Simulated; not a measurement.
# Ga2O3 (R-3c): O_i (4-fold void), q = 0, part 2 of 2

One charge state (0) of a self-interstitial in Ga2O3 (R-3c), run in a cell of 80 host atoms with 1 O put in.

Plane-wave PAW DFT, PBEsol; relaxation and single points of a defect supercell.

So far. Step 2 (Relaxing the atoms, PBEsol): Among the atoms that came to bonding distance: O8–O81 1.44 Å (from 1.82).

**3. Single point on the relaxed structure**

Level of this step: plane-wave PAW DFT, PBEsol; single point of a neutral defect supercell on the structure relaxed with PBEsol; PAW set soft_1.

Defect states can disperse in a cell of this size, so the energy is taken again at a 2×2×2 shifted mesh, on the relaxed structure. This run also reports how far each state near the gap is spread.

The sampling is now a 2×2×2 shifted mesh.

q0.point/input.yaml

```yaml
crystal:
  checkpoint: "../q0.relax_smeared.run"
  host: checkpoint
basis:
  ecutwfc: 420
  xc_grid: 2
hamiltonian:
  xc: pbesol
  pseudopotentials: { kind: paw, paw: { folder: soft_1 }, xc_functional: pbe }
kpoints:
  mp_grid: { grid: [2, 2, 2], shift: [0.5, 0.5, 0.5] }
scf:
  occupations: { method: fermi_dirac, width: 0.01 }
  max_iter: 60
output:
  forces: true
  eigenvalues: true
  charged_corrections:
    epsilon: [4.48, 4.48, 4.34]
    static_epsilon: [13.08, 13.08, 18.82]
    defect_position: [0.043095, 0.488884, 0.447135]
  eigenstates: { localisation: true }
  populations: true
  band_densities: [{ bands: [v1, v1] }, { bands: [c1, c1] }]
  write_density: true
  write_potential: true
  volumetric_format: npy
checkpoint:
  read: "../q0.relax_smeared.run"
  write: "../q0.point.run"
  compress: false
  write_wavefunctions: false
  write_every: 100000
```

On the command line:

```bash
dft run input.yaml --threads 4 --pin off --max-ram 15073MiB --backend cpu --events-out ev --progress --plain --runs-dir out
```

Numbers of over 12 decimals in the logs are rounded to 6 here.

The log of the run:

```text
[...]
crystal.checkpoint: the structure is that of <dir>, a `relax` run, at its step 14: its result, under pbesol at a charge of 0 e; 81 atoms read, 0 with a starting moment; crystal.structure_sha256 for this input is
[...]
Crystal: 81 atoms, lattice volume = 776.784 Å³
Basis set: ecut = 420 eV, 15215 PW (Γ), exchange–correlation on 144×144×144 points (8 copies of the dense FFT grid, shifted against one another)
Bands: 436, of which v1, the nominal top of the filled ones, is band 355 counted from 1 (354 counted from 0)
Symmetry: 1 space group operations
[...]
k-points: 4 of 8 (time reversal used)
[...]
Stability of the state it starts from, as read at its close in the unpolarized treatment: not read negative (Ritz values of 1 − χ₀K, real part plus size of imaginary part, from 1.0 to 1.5, by its mixing steps under no symmetry)
[...]
iter 1 solved again at ethr=7.98e-7 eV; its pass at ethr=3.10e-3 eV (dr2=5.67e-3 eV) is discarded
[...]
SCF iter   7: F=-147289.565044 eV  HF=-147289.565044 eV  |F-HF|=1.85e-8  |Δ(HF+E_count)|=   2.20e-8  Δρ=2.25e-6  dr2=3.59e-8  ethr=1.41e-11  ⟨swp⟩=9.0  Hψ=12494  notcnv=0
SCF 1 converged in 7 iterations: F = -147289.565044 eV  dr2 = 3.59e-8
[...]
SCF converged after 7 iterations
Free energy (F): -147289.565044 eV
[...]
Internal energy: -147289.565044 eV  (E = F + TS)
E sigma→0 (E₀):  -147289.565044 eV
Fermi energy:    11.008276 eV
[...]
--- Forces (eV/Å), atoms counted from 1 ---
  atom   1  Ga     0.00293057     0.00100880    -0.00421835
  atom   2  Ga    -0.00744326    -0.01294303    -0.00485982
  [... 5 atoms left out ...]
  atom   8  O     -0.02833323     0.02486916     0.00029646
  [... 8 atoms left out ...]
  atom  17  O     -0.01805683    -0.02711772     0.00566524
  [... 8 atoms left out ...]
  atom  26  O      0.02463641     0.00173017    -0.01923725
  [... 6 atoms left out ...]
  atom  33  Ga     0.00017808    -0.00168372     0.00217461
  [... 7 atoms left out ...]
  atom  41  Ga     0.01025381     0.00604183     0.01972520
  [... 18 atoms left out ...]
  atom  60  O     -0.03653268     0.01967096     0.00189647
  [... 8 atoms left out ...]
  atom  69  O     -0.02183109     0.01171932    -0.01190327
  [... 5 atoms left out ...]
  atom  75  O     -0.02085682     0.02805906     0.00620588
  [... 5 atoms left out ...]
  atom  81  O      0.04132143    -0.01377915     0.01458063
  max |Σ_I F_I| component: 1.29e-4 eV/Å
--- Band table (eV) ---
[...]
[... further k-points left out ...]
--- Löwdin populations: 81 sites ---
  site symbol       q [e]
     0     Ga     11.9754
     1     Ga     11.9537
  [... 5 atoms left out ...]
     7      O      6.3146
  [... 8 atoms left out ...]
    16      O      6.6378
  [... 8 atoms left out ...]
    25      O      6.6420
  [... 6 atoms left out ...]
    32     Ga     11.9756
  [... 7 atoms left out ...]
    40     Ga     11.9801
  [... 18 atoms left out ...]
    59      O      6.6481
  [... 8 atoms left out ...]
    68      O      6.6512
  [... 5 atoms left out ...]
    74      O      6.6435
  [... 5 atoms left out ...]
    80      O      6.3336
  spilling = 0.002507 (of n_electrons = 710.000000)
--- Band densities, each state counted as filled ---
  window                                       electrons  max residual (eV)  cut levels
  bands: [v1, v1]                               2.000000             2.4e-9           0
  bands: [c1, c1]                               2.000000             7.4e-5           0
```

It took 2.5 min on 4 threads of Arm Neoverse V2, shared host; peak memory 5.8 GiB.

In the SCF lines HF is the Harris–Foulkes energy and dr2 the Hartree energy of the density residual, in eV; the loop may stop once dr2 is under the threshold and the program's other checks hold. Hψ counts applications of the Hamiltonian.

Under PBEsol at a 2×2×2 shifted mesh the largest force component on this structure is 0.05 eV/Å.

From eigenstates.tsv, first k-point; energies on the run's zero. The participation number counts the atoms that a state is spread over, of 81; bands count from 0.

```csv
spin,band,energy (eV),occupation,participation,largest share on,share
both,349,8.874,2.00,32.9,O68,0.08
both,350,8.886,2.00,37.5,O9,0.05
both,351,8.918,2.00,24.6,O40,0.11
both,352,8.933,2.00,18.4,O40,0.18
both,353,9.425,2.00,8.4,O81,0.22
both,354,9.722,2.00,4.2,O81,0.42
both,355,12.280,0.00,79.6,Ga42,0.02
both,356,14.079,0.00,79.4,Ga13,0.02
both,357,14.732,0.00,5.6,O81,0.31
both,358,15.104,0.00,55.9,Ga2,0.06
both,359,15.172,0.00,71.7,Ga24,0.03
```

Under PBEsol at the first k-point of a 2×2×2 shifted mesh, the highest filled state is spread over 4 of 81 atoms, and the lowest empty one, 2.56 eV above it, is spread over 80 of 81 atoms.

Löwdin populations of the atoms near the centre, and their excess over far atoms of the same element, which can also hold differences between inequivalent host sites (the log counts sites from 0):

```
atom  distance from the centre (Å)  electrons  excess
 O81                          0.98      6.334  -0.312
 O69                          1.96      6.651   0.006
Ga41                          2.00     11.980   0.003
 O26                          2.00      6.642  -0.003
Ga33                          2.14     11.976  -0.001
  O8                          2.32      6.315  -0.331
 O75                          2.40      6.643  -0.002
 O17                          2.41      6.638  -0.008
```

Smooth density of the highest filled band in the ac plane at fractional y = 0.489, through the centre, with atoms of O and Ga within 0.45 Å of it.

Ten steps, logarithmic in the rise over the least value, from '_' (0.000 Å⁻³) to '@' (0.057 Å⁻³), each cell a mean:
```
____________..____::------::________________________________
____________::--..__........________________________________
__________..::::::..____....________________..______________
____________......__________________________________________
____________________________________________________________
______________________________________..::..________________
____________________________________..--====::______..::::::
--..________......__________________..--++##**........::--==
----..______..::::::__________________::==##%%##**--..__..--
........______..::::..__________________::--==%%@@**..__....
==::..__..____________________________________==**++::::====
##**==........__________________________________::--..::++##
@@@@##==..--==..________________________________..::....++##
##%%%%**::++##**....____..________________::..__::++++==::==
--++++--..==##%%==--::......______________..::..__..====::::
++####**==--++**------::__________________....________....::
::++**##**==----::..::::..__________________________________
__..--====--....______..__________________________________..
..____..__..----..________________________________________..
________..==##%%**::____________________........______..::..
::______..::**@@@@++..__________________..--====--____..::--
::..________..==@@@@**--..________________..------::____..::
......________::**%%##++--..________________........______..
________________--++**++--::________________________________
```
Columns run along a (10.7 Å), rows up along c (10.7 Å). Atoms in or near the plane, at fractional coordinates: O at (0.28, 0.12), O at (0.28, 0.63), O at (0.24, 0.37), O at (0.22, 0.88), Ga at (0.90, 0.42), O at (0.78, 0.12), O at (0.77, 0.63), O at (0.71, 0.38), O at (0.72, 0.87).

Smooth density of the lowest empty band in the ac plane at fractional y = 0.489, through the centre, with atoms of O and Ga within 0.45 Å of it.

Ten even steps from '0' (-0.10 × 1e-2 Å⁻³) to '9' (2.92 × 1e-2 Å⁻³), each cell a mean:
```
000000000111111000000000111111
100001431122111000001431122121
100001473012111100001474012111
100000123101111000000133101111
100000000000111000000000000111
000000000000000000000000000000
011000000000000000000000000000
011100231000000011100341000000
012210289300000011110398200000
012221038610000111221047400000
011222101210000011221101100000
001111100000111001111111000000
000000000112211100000001111100
000000221012121100002430110010
011000244112212100001572010010
000000013101121100000132001111
000000000000011100000000000111
000000001000000100000000000000
010000000100000011000000000000
011100131000000011100231000000
011210179400000011110289300000
011221038720000011221038610000
011221101210000011221101210000
001111100000000001111100000000
```
Columns run along a (10.7 Å), rows up along c (10.7 Å). Atoms in or near the plane, at fractional coordinates: O at (0.28, 0.12), O at (0.28, 0.63), O at (0.24, 0.37), O at (0.22, 0.88), Ga at (0.90, 0.42), O at (0.78, 0.12), O at (0.77, 0.63), O at (0.71, 0.38), O at (0.72, 0.87).

Electrostatic potential energy in the ac plane at fractional y = 0.489, through the centre, with atoms of O and Ga within 0.45 Å of it. With pseudopotentials it is smooth inside the atoms' cores, unlike the true potential.

Ten even steps from '_' (-25 eV) to '@' (15 eV), each cell a mean:
```
@@@@@@@@@@####%%%%##**######%%@@@@@@@@@@%%##%%%%##**######%%
@@@@@@@@@@==..::**##**@@@@####@@@@@@@@@@++..::**##**@@@@####
##@@@@@@@@**..__..##**##@@@@**##@@@@@@@@**..__..##**%%@@@@**
##%%@@@@@@@@**::::**%%##**##**##@@@@@@@@@@**::..**%%##**##**
%%%%@@@@@@@@@@%%%%%%@@@@%%####%%%%@@@@@@@@@@%%##%%@@@@%%####
%%@@@@@@@@@@@@%%%%@@@@@@@@@@%%%%@@@@@@@@@@@@%%%%@@@@@@@@@@%%
%%%%%%@@@@@@%%%%%%@@@@@@@@@@%%%%%%%%@@@@@@%%%%%%@@@@@@@@@@%%
##****##%%%%==::==%%@@@@@@@@%%##****##%%%%::::==%%@@@@@@@@%%
##********%%--____::%%@@@@@@@@##******##%%::____--@@@@@@@@@@
%%####%%**####::____++@@@@@@@@%%##******##**..____**@@@@@@@@
@@%%##******%%%%++--**@@@@@@@@@@%%##****##%%##++==##@@@@@@@@
@@@@%%######%%%%%%######%%@@@@@@@@@@%%##%%%%%%##**####@@@@@@
@@@@@@@@@@%%%%%%%%##**######%%@@@@@@@@%%####%%##**%%%%##%%@@
@@@@@@@@@@%%==--**##**@@@@%%**%%@@@@@@%%--..--****@@@@@@####
%%%%@@@@@@@@==....**####@@@@####@@@@@@@@++____--**%%@@@@@@**
%%@@@@@@@@@@%%++::==%%##**##****%%@@@@@@@@**::--######%%%%**
%%@@@@@@@@@@@@%%%%%%@@@@%%######%%@@@@@@@@@@%%%%%%@@%%##**##
%%@@@@@@@@@@@@%%%%%%@@@@@@@@%%%%@@@@@@@@@@@@%%%%@@@@@@@@%%%%
%%%%%%@@@@@@%%%%%%%%@@@@@@@@%%%%%%%%@@@@@@%%%%%%@@@@@@@@@@%%
##****##@@@@++::==%%@@@@@@@@%%########%%%%==::==%%@@@@@@@@%%
##********%%==____..%%@@@@@@@@##********%%--____::%%@@@@@@@@
%%######**####::____==@@@@@@@@%%######**####::____++@@@@@@@@
@@%%##******%%%%++--++@@@@@@@@@@%%##******%%%%++--**@@@@@@@@
@@@@@@%%####%%%%%%######%%@@@@@@@@@@%%####%%%%%%######%%@@@@
```
Columns run along a (10.7 Å; values clipped at the 3rd and 97th percentile), rows up along c (10.7 Å). Atoms in or near the plane, at fractional coordinates: O at (0.28, 0.12), O at (0.28, 0.63), O at (0.24, 0.37), O at (0.22, 0.88), Ga at (0.90, 0.42), O at (0.78, 0.12), O at (0.77, 0.63), O at (0.71, 0.38), O at (0.72, 0.87).

From the caveats of place-levels on the PBEsol run of this state at a 2×2×2 shifted mesh, each cut to its opening words:

- charge 0: its displacements don't fall off away from the defect: farther atoms stand 0.025 Å off the host's places

**4. Outcome**

- charge: 0
- total moment: none, the run has no spin polarisation
- energy gained in the first finished relaxation of this state as set up: 6.24 eV, from the start as set up
- largest displacement from the places given at the start: 0.97 Å
- neighbours of O81: O 1.44, Ga 1.83, Ga 2.04, O 2.35, O 2.43, O 2.65, Ga 2.68, O 2.70 Å
- highest filled state at the first k-point: spread over 4 of 81 atoms
- lowest empty state at the first k-point: 2.56 eV above it, spread over 80 of 81 atoms

**Reading.** At charge 0 the cell relaxes by 6.24 eV from its start (a figure that depends in part on that start) in its first finished relaxation; after the last one (PBEsol) atoms stand up to 0.97 Å from the places given at the start; at the first k-point the highest filled state is spread over 4 of 81 atoms and the lowest empty one lies 2.56 eV above it. place-levels (PBEsol) holds charge 0 at 0 μB (lowest) and 2 μB (1.52 eV over the lowest), and puts (+1/0) at 0.77 eV and (0/−1) at 2.64 eV (no change of the lowest state) above the valence top, with a gap of 2.70 eV. The energy fell by 6.237 eV from the randomly displaced start; against the sites as typed, O81 ends farthest off, by 0.97 Å, once the mean shift is taken out. O81 ends 0.98 Å from where it was put, so the defect's name tells the start alone. Fixed occupations did not converge here, and a width of 0.01 eV did. What this leaves open: PBEsol makes the gap too small and tends to spread out bound carriers.

[Logs are printed without paths, hosts, clocks, repeated set-up lines and the standing remarks that a program may print on its own settings, such as how far it seeks lower states.]

[Hosts, paths, dates, database ids (printed as entryN), source tags and the programs' standing remarks are cut or masked in the printed files.]

[A defect's name tells the site on which it was built; relaxed atoms can leave that site.]

[For some hosts the program warned that the k-mesh of the response run may be too coarse for force constants and the static dielectric constant; such warnings are not shown here.]
